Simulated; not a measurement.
# Charge state −1 of Na_Zn in ZnS (F-43m)

One charge state (−1) of a substitutional impurity in ZnS (F-43m), run in a cell of 54 host atoms with 1 Zn taken out and 1 Na put in.

Program: an electronic-structure code. Level of theory: plane-wave PAW DFT, r2SCAN; relaxation and single points of a defect supercell at fixed charge in a uniform background. Results are calculated unless marked as measured.

## (1) Set-up

The cell holds 54 atoms: 26 Zn, 27 S and 1 Na. Cell: a = 11.435 Å, b = 11.435 Å, c = 11.435 Å, α = 60.0°, β = 60.0°, γ = 60.0°. It derives from ZnS (space group F-43m). Nearest the centre at fractional (0.667, 0.333, 0.667): Na47 at 0.00 Å, S22 at 2.33 Å, S40 at 2.33 Å, S24 at 2.33 Å, S28 at 2.33 Å, Zn43 at 3.81 Å, Zn35 at 3.81 Å, Zn11 at 3.81 Å. The cell carries charge −1.

Structure file:

```xyz
54
Lattice="0.0000 8.0855 8.0855 8.0855 0.0000 8.0855 8.0855 8.0855 0.0000" Properties=species:S:1:pos:R:3 pbc="T T T"
Zn    0.0000    0.0000    0.0000
S     4.0427    4.0427    4.0427
Zn    2.6952    2.6952    0.0000
S     6.7379    6.7379    4.0427
Zn    5.3903    5.3903    0.0000
S     9.4331    9.4331    4.0427
Zn    2.6952    0.0000    2.6952
S     6.7379    4.0427    6.7379
Zn    5.3903    2.6952    2.6952
S     9.4331    6.7379    6.7379
Zn    8.0855    5.3903    2.6952
S    12.1282    9.4331    6.7379
Zn    5.3903    0.0000    5.3903
S     9.4331    4.0427    9.4331
Zn    8.0855    2.6952    5.3903
S    12.1282    6.7379    9.4331
Zn   10.7806    5.3903    5.3903
S    14.8234    9.4331    9.4331
Zn    0.0000    2.6952    2.6952
S     4.0427    6.7379    6.7379
Zn    2.6952    5.3903    2.6952
S     6.7379    9.4331    6.7379
Zn    5.3903    8.0855    2.6952
S     9.4331   12.1282    6.7379
Zn    2.6952    2.6952    5.3903
S     6.7379    6.7379    9.4331
Zn    5.3903    5.3903    5.3903
S     9.4331    9.4331    9.4331
Zn    8.0855    8.0855    5.3903
S    12.1282   12.1282    9.4331
Zn    5.3903    2.6952    8.0855
S     9.4331    6.7379   12.1282
Zn    8.0855    5.3903    8.0855
S    12.1282    9.4331   12.1282
Zn   10.7806    8.0855    8.0855
S    14.8234   12.1282   12.1282
Zn    0.0000    5.3903    5.3903
S     4.0427    9.4331    9.4331
Zn    2.6952    8.0855    5.3903
S     6.7379   12.1282    9.4331
Zn    5.3903   10.7806    5.3903
S     9.4331   14.8234    9.4331
Zn    2.6952    5.3903    8.0855
S     6.7379    9.4331   12.1282
Zn    5.3903    8.0855    8.0855
S     9.4331   12.1282   12.1282
Na    8.0855   10.7806    8.0855
S    12.1282   14.8234   12.1282
Zn    5.3903    5.3903   10.7806
S     9.4331    9.4331   14.8234
Zn    8.0855    8.0855   10.7806
S    12.1282   12.1282   14.8234
Zn   10.7806   10.7806   10.7806
S    14.8234   14.8234   14.8234
```

The host's dielectric constants go in as inputs: 6.09 for the electrons alone, 9.21 with the ions, computed on the host (DFPT, PBEsol, on the r2SCAN cell), and a cell off the functional's own equilibrium shifts the ionic part.

The cell's shortest repeat is 11.4 Å.

## (2) Geometry, r2SCAN

Random displacements of about 0.05 Å break the site symmetry at the start, so that the relaxation can reach a distorted minimum if there is one. Forces are taken at one point at (¼, ¼, ¼). The cell holds 1 electron more than the neutral one, with a uniform background that keeps it neutral on the whole.

qm1.relax/input.yaml reads:

```yaml
crystal:
  lattice:
    - [0.0, 2.69516123, 2.69516123]
    - [2.69516123, 0.0, 2.69516123]
    - [2.69516123, 2.69516123, 0.0]
  atoms:
    - { symbol: Zn, position: [0.0, 0.0, 0.0] }
    - { symbol: S, position: [0.75, 0.75, 0.75] }
  supercell: [3, 3, 3]
  defects: [{ substitution: { at: 46, symbol: Na } }]
total_charge: -1
basis:
  ecutwfc: 500
  xc_grid: 2
hamiltonian:
  xc: r2scan
  pseudopotentials: { kind: paw, paw: { folder: soft_1 } }
kpoints:
  mp_grid: { grid: [1, 1, 1], shift: [0.25, 0.25, 0.25] }
scf:
  occupations: { method: fixed }
  max_iter: 60
output:
  forces: true
  charged_corrections: { epsilon: 6.09, static_epsilon: 9.21 }
relax:
  f_tol: 0.02
  max_steps: 80
  random_displacement: { amplitude: 0.05, seed: 6579 }
checkpoint:
  write: "../qm1.relax.run"
  compress: false
  write_wavefunctions: true
  write_every: 100000
```

The run is started by

```
$ dft run input.yaml --threads 4 --pin off --max-ram 15073MiB --backend cpu --events-out ev --progress --plain --runs-dir out
```

Numbers of over 12 decimals in the logs are rounded to 6 here.

Log:

```text
[... repeated set-up lines and file paths are left out, and long positions are rounded to six places ...]
Engine: dft, aarch64-unknown-linux-gnu
Pseudopotentials: kind: paw
Pseudopotential: Zn, paw, valence charge 12, recommended cutoff 500 eV (meta_gga), soft_1/Zn.paw
Pseudopotential: S, paw, valence charge 6, recommended cutoff 500 eV (meta_gga), soft_1/S.paw
Pseudopotential: Na, paw, valence charge 9, recommended cutoff 500 eV (meta_gga), soft_1/Na.paw
Functional definition: r2SCAN
  parameter k0 = 0.174
  parameter k1 = 0.065
  parameter a1 = 4.9479
  exchange = r2scan_x(k0 = k0, k1 = k1, a1 = a1)
  correlation = r2scan_c
Crystal: 54 atoms, lattice volume = 1057.178 Å³
Basis set: ecut = 500 eV, 26813 PW (Γ), exchange–correlation on 180×180×180 points (8 copies of the dense FFT grid, shifted against one another)
Bands: 296, of which v1, the nominal top of the filled ones, is band 242 counted from 1 (241 counted from 0)
Symmetry: 1 space group operations
k-points: 1
Non-local potential: Zn, projectors of the file, l = 0: 2, l = 1: 2, l = 2: 3, l = 3: 1
Non-local potential: S, projectors of the file, l = 0: 2, l = 1: 2, l = 2: 1
Non-local potential: Na, projectors of the file, l = 0: 3, l = 1: 2, l = 2: 1
PAW form: soft (Blöchl's): semilocal exchange-correlation on the pseudo side does not see the compensation charge
PAW frozen core: Zn, regenerated for the run's functional (the file was generated under x = pbe(κ = 0.804, μ = 0.219515), c = pbe(β = 0.066725))
PAW frozen core: S, regenerated for the run's functional (the file was generated under x = pbe(κ = 0.804, μ = 0.219515), c = pbe(β = 0.066725))
PAW frozen core: Na, regenerated for the run's functional (the file was generated under x = pbe(κ = 0.804, μ = 0.219515), c = pbe(β = 0.066725))
PAW one-centre angular grid: Zn, 590 points (default); XC on 160 Gauss nodes
PAW one-centre angular grid: S, 302 points (default); XC on 160 Gauss nodes
PAW one-centre angular grid: Na, 302 points (default); XC on 317 of its mesh's 2451 points in the sphere
Initial density: superposition of atomic densities (chi_scale 0.1, normalization cell, long waves kept (reshape's long-wave potential 0.05 eV rms))
Initial wavefunctions: pseudopotential atomic-orbital guess
Functional: x = r2scan, c = r2scan; τ floored in thin density (d = 2e-4 eV/Å³)
SCF iter   1: F=—  HF=-112457.204122 eV  |F-HF|=—  |Δ(HF+E_count)|=         —  Δρ=4.72e-2  dr2=1.79e1  dr2_τ=4.98e-1  ethr=3.10e-3  ⟨swp⟩=5.0  Hψ=1081  notcnv=0  defer=48
preconditioner: auto → Resta (q_TF=auto, 2.395 Å⁻¹)  ε∞=5.5  [insulator: Δε(μ)=3.261 eV  Ē_g=11.786 eV  n_scr=258 (ndim 8)  ℏωp=24.9 eV  f_vac=0.000  ε∞_Penn≈5.5]
SCF iter   2: F=—  HF=-112455.525763 eV  |F-HF|=—  |Δ(HF+E_count)|=    1.68e0  Δρ=1.95e-2  dr2=4.59e0  dr2_τ=4.66e-2  ethr=3.10e-3  ⟨swp⟩=2.0  Hψ=571  notcnv=0  defer=51
SCF iter   3: F=—  HF=-112455.563664 eV  |F-HF|=—  |Δ(HF+E_count)|=   3.79e-2  Δρ=1.35e-2  dr2=1.27e0  dr2_τ=1.53e-2  ethr=9.48e-4  ⟨swp⟩=3.0  Hψ=496  notcnv=0  defer=52
SCF iter   4: F=—  HF=-112455.240482 eV  |F-HF|=—  |Δ(HF+E_count)|=   3.23e-1  Δρ=3.46e-3  dr2=1.18e-1  dr2_τ=1.90e-3  ethr=2.62e-4  ⟨swp⟩=3.0  Hψ=551  notcnv=0  defer=51
SCF iter   5: F=—  HF=-112455.246497 eV  |F-HF|=—  |Δ(HF+E_count)|=   6.01e-3  Δρ=6.51e-4  dr2=6.87e-3  dr2_τ=2.66e-4  ethr=2.44e-5  ⟨swp⟩=3.0  Hψ=496  notcnv=0  defer=52
SCF iter   6: F=—  HF=-112455.248089 eV  |F-HF|=—  |Δ(HF+E_count)|=   1.59e-3  Δρ=3.17e-4  dr2=8.86e-4  dr2_τ=1.65e-5  ethr=1.42e-6  ⟨swp⟩=2.0  Hψ=540  notcnv=0  defer=52
SCF iter   7: F=—  HF=-112455.248424 eV  |F-HF|=—  |Δ(HF+E_count)|=   3.36e-4  Δρ=3.35e-4  dr2=6.59e-4  dr2_τ=6.07e-6  ethr=1.83e-7  ⟨swp⟩=2.0  Hψ=492  notcnv=0  defer=52
SCF iter   8: F=—  HF=-112455.248105 eV  |F-HF|=—  |Δ(HF+E_count)|=   3.20e-4  Δρ=3.84e-5  dr2=2.48e-5  dr2_τ=8.46e-7  ethr=1.36e-7  ⟨swp⟩=2.0  Hψ=462  notcnv=0  defer=52
SCF iter   9: F=-112455.248112 eV  HF=-112455.248111 eV  |F-HF|=1.11e-6  |Δ(HF+E_count)|=   6.69e-6  Δρ=2.01e-5  dr2=3.76e-6  dr2_τ=5.78e-8  ethr=2.07e-9  ⟨swp⟩=4.0  Hψ=1022  notcnv=0
SCF 1 converged in 9 iterations: F = -112455.248112 eV  dr2 = 3.76e-6
  greatest PAW one-centre occupation: 1.002 electrons in one spin orbital (limit 2), on the Na atom at site 46 (counted from 0), in its partial waves of l = 0
relax step   1: F+E_penalty+E_count = -112455.24811233 eV  Δ(F+E_penalty+E_count) = +0.000e0 eV  max|allowed force component| = 1.946e0 eV/Å  Δτ_max = 0.0000 Å  (9 SCF iters, dr2 threshold 1.00e-5 eV, accepted)
[... the SCF cycles and remarks between the steps are left out from here to the last step ...]
relax step   2: F+E_penalty+E_count = -112456.24872814 eV  Δ(F+E_penalty+E_count) = -1.001e0 eV  max|allowed force component| = 7.403e-1 eV/Å  Δτ_max = 0.1479 Å  (6 SCF iters, dr2 threshold 1.00e-4 eV, accepted)
relax step   3: F+E_penalty+E_count = -112456.53751741 eV  Δ(F+E_penalty+E_count) = -2.888e-1 eV  max|allowed force component| = 5.225e-2 eV/Å  Δτ_max = 0.0936 Å  (6 SCF iters, dr2 threshold 3.43e-5 eV, accepted)
relax step   4: F+E_penalty+E_count = -112456.53967381 eV  Δ(F+E_penalty+E_count) = -2.156e-3 eV  max|allowed force component| = 2.978e-2 eV/Å  Δτ_max = 0.0260 Å  (7 SCF iters, accepted)
relax step   5: F+E_penalty+E_count = -112456.53338821 eV  Δ(F+E_penalty+E_count) = +6.286e-3 eV  max|allowed force component| = 1.061e-1 eV/Å  Δτ_max = 0.0280 Å  (7 SCF iters, rejected (line search))
SCF iter   1: F=—  HF=-112456.516164 eV  |F-HF|=—  |Δ(HF+E_count)|=         —  Δρ=9.25e-4  dr2=4.60e-3  dr2_τ=2.64e-2  ethr=1.05e-5  ⟨swp⟩=6.0  Hψ=771  notcnv=0  defer=52
SCF iter   2: F=—  HF=-112456.539377 eV  |F-HF|=—  |Δ(HF+E_count)|=   2.32e-2  Δρ=5.14e-4  dr2=1.22e-3  dr2_τ=5.57e-5  ethr=9.51e-7  ⟨swp⟩=3.0  Hψ=649  notcnv=0  defer=52
SCF iter   3: F=—  HF=-112456.539669 eV  |F-HF|=—  |Δ(HF+E_count)|=   2.93e-4  Δρ=1.43e-4  dr2=1.25e-4  dr2_τ=6.09e-6  ethr=2.52e-7  ⟨swp⟩=2.0  Hψ=493  notcnv=0  defer=52
SCF iter   4: F=—  HF=-112456.539739 eV  |F-HF|=—  |Δ(HF+E_count)|=   6.98e-5  Δρ=6.43e-5  dr2=2.50e-5  dr2_τ=3.82e-7  ethr=2.58e-8  ⟨swp⟩=2.0  Hψ=493  notcnv=0  defer=46
SCF iter   5: F=—  HF=-112456.540374 eV  |F-HF|=—  |Δ(HF+E_count)|=   6.35e-4  Δρ=1.96e-5  dr2=3.44e-6  dr2_τ=1.24e-7  ethr=5.18e-9  ⟨swp⟩=2.0  Hψ=462  notcnv=0  defer=45
SCF iter   6: F=—  HF=-112456.540377 eV  |F-HF|=—  |Δ(HF+E_count)|=   2.30e-6  Δρ=3.75e-6  dr2=1.43e-7  dr2_τ=3.93e-9  ethr=7.12e-10  ⟨swp⟩=2.0  Hψ=493  notcnv=0  defer=45
SCF iter   7: F=-112456.540377 eV  HF=-112456.540377 eV  |F-HF|=1.01e-8  |Δ(HF+E_count)|=   9.80e-8  Δρ=1.42e-6  dr2=1.53e-8  dr2_τ=4.42e-10  ethr=2.07e-11  ⟨swp⟩=5.0  Hψ=1023  notcnv=0
SCF 6 converged in 7 iterations: F = -112456.540377 eV  dr2 = 1.53e-8
relax step   6: F+E_penalty+E_count = -112456.54037686 eV  Δ(F+E_penalty+E_count) = -7.030e-4 eV  max|allowed force component| = 6.448e-3 eV/Å  Δτ_max = 0.0092 Å  (7 SCF iters, accepted)
NSCF: frozen V_eff on 1 k-points
the band table was solved once a step of the walk had ended and its energy, with any forces and stress, was formed, with the checks that follow a solve (1295 applications of the Hamiltonian). They found nothing against the state; [...]
iter 1 solved again at ethr=3.14e-12 eV; its pass at ethr=3.10e-3 eV (dr2=1.52e-8 eV) is discarded
SCF iter   1: F=—  HF=-112456.540377 eV  |F-HF|=—  |Δ(HF+E_count)|=         —  Δρ=1.42e-6  dr2=1.54e-8  dr2_τ=4.43e-10  ethr=3.14e-12  ⟨swp⟩=2.0  Hψ=1066  notcnv=0
SCF iter   2: F=-112456.540377 eV  HF=-112456.540377 eV  |F-HF|=4.95e-10  |Δ(HF+E_count)|=  6.11e-10  Δρ=7.06e-7  dr2=4.73e-9  dr2_τ=8.92e-11  ethr=3.14e-12  ⟨swp⟩=3.0  Hψ=753  notcnv=0
SCF 7 converged in 2 iterations: F = -112456.540377 eV  dr2 = 4.73e-9
NSCF: frozen V_eff on 1 k-points
the band table was solved once a step of the walk had ended and its energy, with any forces and stress, was formed, with the checks that follow a solve (899 applications of the Hamiltonian). They found nothing against the state; [...]
SCF converged after 2 iterations
Free energy (F): -112456.540377 eV
Harris-Foulkes:  -112456.540377 eV  (|F-HF|=4.95e-10)
Internal energy: -112456.540377 eV  (E = F + TS)
E sigma→0 (E₀):  -112456.540377 eV
Fermi energy:    5.593779 eV
--- Per-component energies (eV) ---
  E_band       = -258.648661
  E_kinetic    = 6799.614568
  E_local      = -60835.867534  (includes V_loc(G=0)·N_el)
  E_nonlocal   = 22701.077091
  E_hartree    = 23220.429524
  E_xc         = -4137.098943
  E_vxc        = -3815.298662  (∫ρ·V_xc dr)
  E_paw        = -66786.778167  (= ΣΔE_a)
  E_vpaw       = -11735.949166  (= ΣTr[D̂ρ^β])
  E_aug_tail   = 0.001752  (compensation charges beyond the density's cutoff)
  E_vtau       = 186.918394  (kinetic-family band-sum trace: ∫τ·v_τ [+ j·A + Jᵃ·Aᵃ] dr)
  E_ewald      = -33410.180661
  E_core_change = -7.738007  (= ΣΔE_core)
  E_smearing   = -0.000000  (= −TS)
  E_closure    = -0.000000  (closes the sum)
  E_deformation_potential = -11.909947  (in the stress; not in F)
  Σ components = -112456.540377   (vs F -112456.540377, Δ=0.00e0)
--- Forces (eV/Å), atoms counted from 1 ---
  atom   1  Zn     0.00099675     0.00119993     0.00030808
  atom   2  S     -0.00245787     0.00003966     0.00253770
  [... 8 atoms left out ...]
  atom  11  Zn     0.00075234    -0.00184928     0.00060292
  [... 10 atoms left out ...]
  atom  22  S      0.00323238    -0.00192928     0.00302490
  [... 1 atom left out ...]
  atom  24  S      0.00182909    -0.00444425    -0.00093736
  atom  25  Zn    -0.00154159     0.00198128     0.00120263
  [... 2 atoms left out ...]
  atom  28  S     -0.00103184     0.00097341     0.00547489
  [... 6 atoms left out ...]
  atom  35  Zn    -0.00079969    -0.00034724    -0.00205894
  [... 4 atoms left out ...]
  atom  40  S     -0.00088287     0.00419590    -0.00366013
  [... 2 atoms left out ...]
  atom  43  Zn     0.00017371     0.00187647     0.00108620
  [... 3 atoms left out ...]
  atom  47  Na     0.00198875     0.00060045     0.00073541
  [... 5 atoms left out ...]
  atom  53  Zn     0.00056740    -0.00292965    -0.00029137
  [... 1 atom left out ...]
  max |Σ_I F_I| component: 3.10e-3 eV/Å
--- Charged-cell corrections in eV (Makov–Payne, q = -1.000 e, ε = 9.210) ---
  F (periodic)     = -112456.540377  (uncorrected; the corrections below are reported, never added to it)
  E_corr1          = +0.221642  (monopole, q²α_M/2εL)
  F Makov-Payne    = -112456.318735  (F + E_corr1; no measured alignment; for a localised charge, not one spread in a band: unchecked)
  no potential alignment in this run, which stands beside a crystal: run the host's input off dft write-host-input, and read the two finished runs by dft place-levels (neither reads a slab, a wire or a sheet, whose cell leaves a vacuum)
--- Band table (eV) ---
  k-point 0: bands = ["-46.3550", "-16.8122", "-16.8105", "-16.8105", [... 288 left out ...] "12.8207", "12.8210", "12.9210", "12.9212"]
--- Relaxed structure (6 steps of the walk, 5 accepted, 0 SCFs on fresh bases) ---
  F+E_penalty+E_count = -112456.54037686 eV   max|allowed force component| = 6.448e-3 eV/Å
  atoms:
    - { symbol: Zn, position: [-0.000991, -9.381497567808748e-5, -0.000629] }
    - { symbol: S, position: [0.250052, 0.249835, 0.250485] }
    [... 8 atoms left out ...]
    - { symbol: Zn, position: [0.002184, 0.331306, 0.665357] }
    [... 10 atoms left out ...]
    - { symbol: S, position: [0.576880, 0.243173, 0.577172] }
    [... 1 atom left out ...]
    - { symbol: S, position: [0.576053, 0.242418, 0.938202] }
    - { symbol: Zn, position: [0.333460, 0.331290, 0.002323] }
    [... 2 atoms left out ...]
    - { symbol: S, position: [0.576038, 0.604252, 0.576391] }
    [... 6 atoms left out ...]
    - { symbol: Zn, position: [0.333530, 0.668250, 0.665320] }
    [... 4 atoms left out ...]
    - { symbol: S, position: [0.937965, 0.242361, 0.576419] }
    [... 2 atoms left out ...]
    - { symbol: Zn, position: [0.664932, 0.331359, 0.002459] }
    [... 3 atoms left out ...]
    - { symbol: Na, position: [0.667374, 0.333644, 0.667561] }
    [... 5 atoms left out ...]
    - { symbol: Zn, position: [0.665006, 0.668489, 0.665314] }
    [... 1 atom left out ...]
```

Wall time 3.1 min (4 threads of Arm Neoverse V1, shared host); peak memory 2.9 GiB.

Relaxation path:

| step | energy less that of the first step (eV) | largest force component (eV/Å) |
| --- | --- | --- |
| 1 | 0.0000 | 1.9465 |
| 2 | -1.0006 | 0.7403 |
| 3 | -1.2894 | 0.0523 |
| 4 | -1.2916 | 0.0298 |
| 5 | -1.2853 | 0.1061 |
| 6 | -1.2923 | 0.0064 |

Relaxation step 5 was tried and not accepted.

The atoms that moved most (Å, from the sites as typed, ahead of the random displacement, the mean shift of all atoms taken out):

| atom | dx | dy | dz | length |
| --- | --- | --- | --- | --- |
| S40 | -0.116 | 0.115 | 0.114 | 0.200 |
| S28 | 0.114 | -0.117 | 0.114 | 0.199 |
| S24 | 0.114 | 0.114 | -0.116 | 0.199 |
| S22 | -0.104 | -0.103 | -0.103 | 0.179 |
| Zn11 | -0.026 | 0.006 | 0.005 | 0.027 |
| Zn43 | 0.005 | 0.004 | -0.026 | 0.027 |
| Zn53 | 0.005 | -0.026 | 0.005 | 0.027 |
| Zn41 | -0.003 | -0.022 | -0.003 | 0.022 |

The largest force component ends at 0.0064 eV/Å, within the tolerance of 0.02 eV/Å. The energy fell by 1.29 eV, counted from the randomly displaced start.

Neighbours of Na47 at the end:

| atom | distance (Å) |
| --- | --- |
| S40 | 2.526 |
| S28 | 2.527 |
| S24 | 2.527 |
| S22 | 2.533 |
| Zn43 | 3.803 |
| Zn53 | 3.803 |
| Zn11 | 3.803 |
| Zn9 | 3.820 |
| Zn37 | 3.821 |
| Zn51 | 3.822 |
| Zn35 | 3.822 |
| Zn5 | 3.822 |
| Zn25 | 3.823 |
| Zn29 | 3.832 |
| Zn45 | 3.832 |
| Zn41 | 3.832 |

(Continued in part 2 of 2.)

[Logs are printed without paths, hosts, clocks, repeated set-up lines and the standing remarks that a program may print on its own settings, such as how far it seeks lower states.]

[Hosts, paths, dates, database ids (printed as entryN), source tags and the programs' standing remarks are cut or masked in the printed files.]

[A defect's name tells the site on which it was built; relaxed atoms can leave that site.]

[For some hosts the program warned that the k-mesh of the response run may be too coarse for force constants and the static dielectric constant; such warnings are not shown here.]
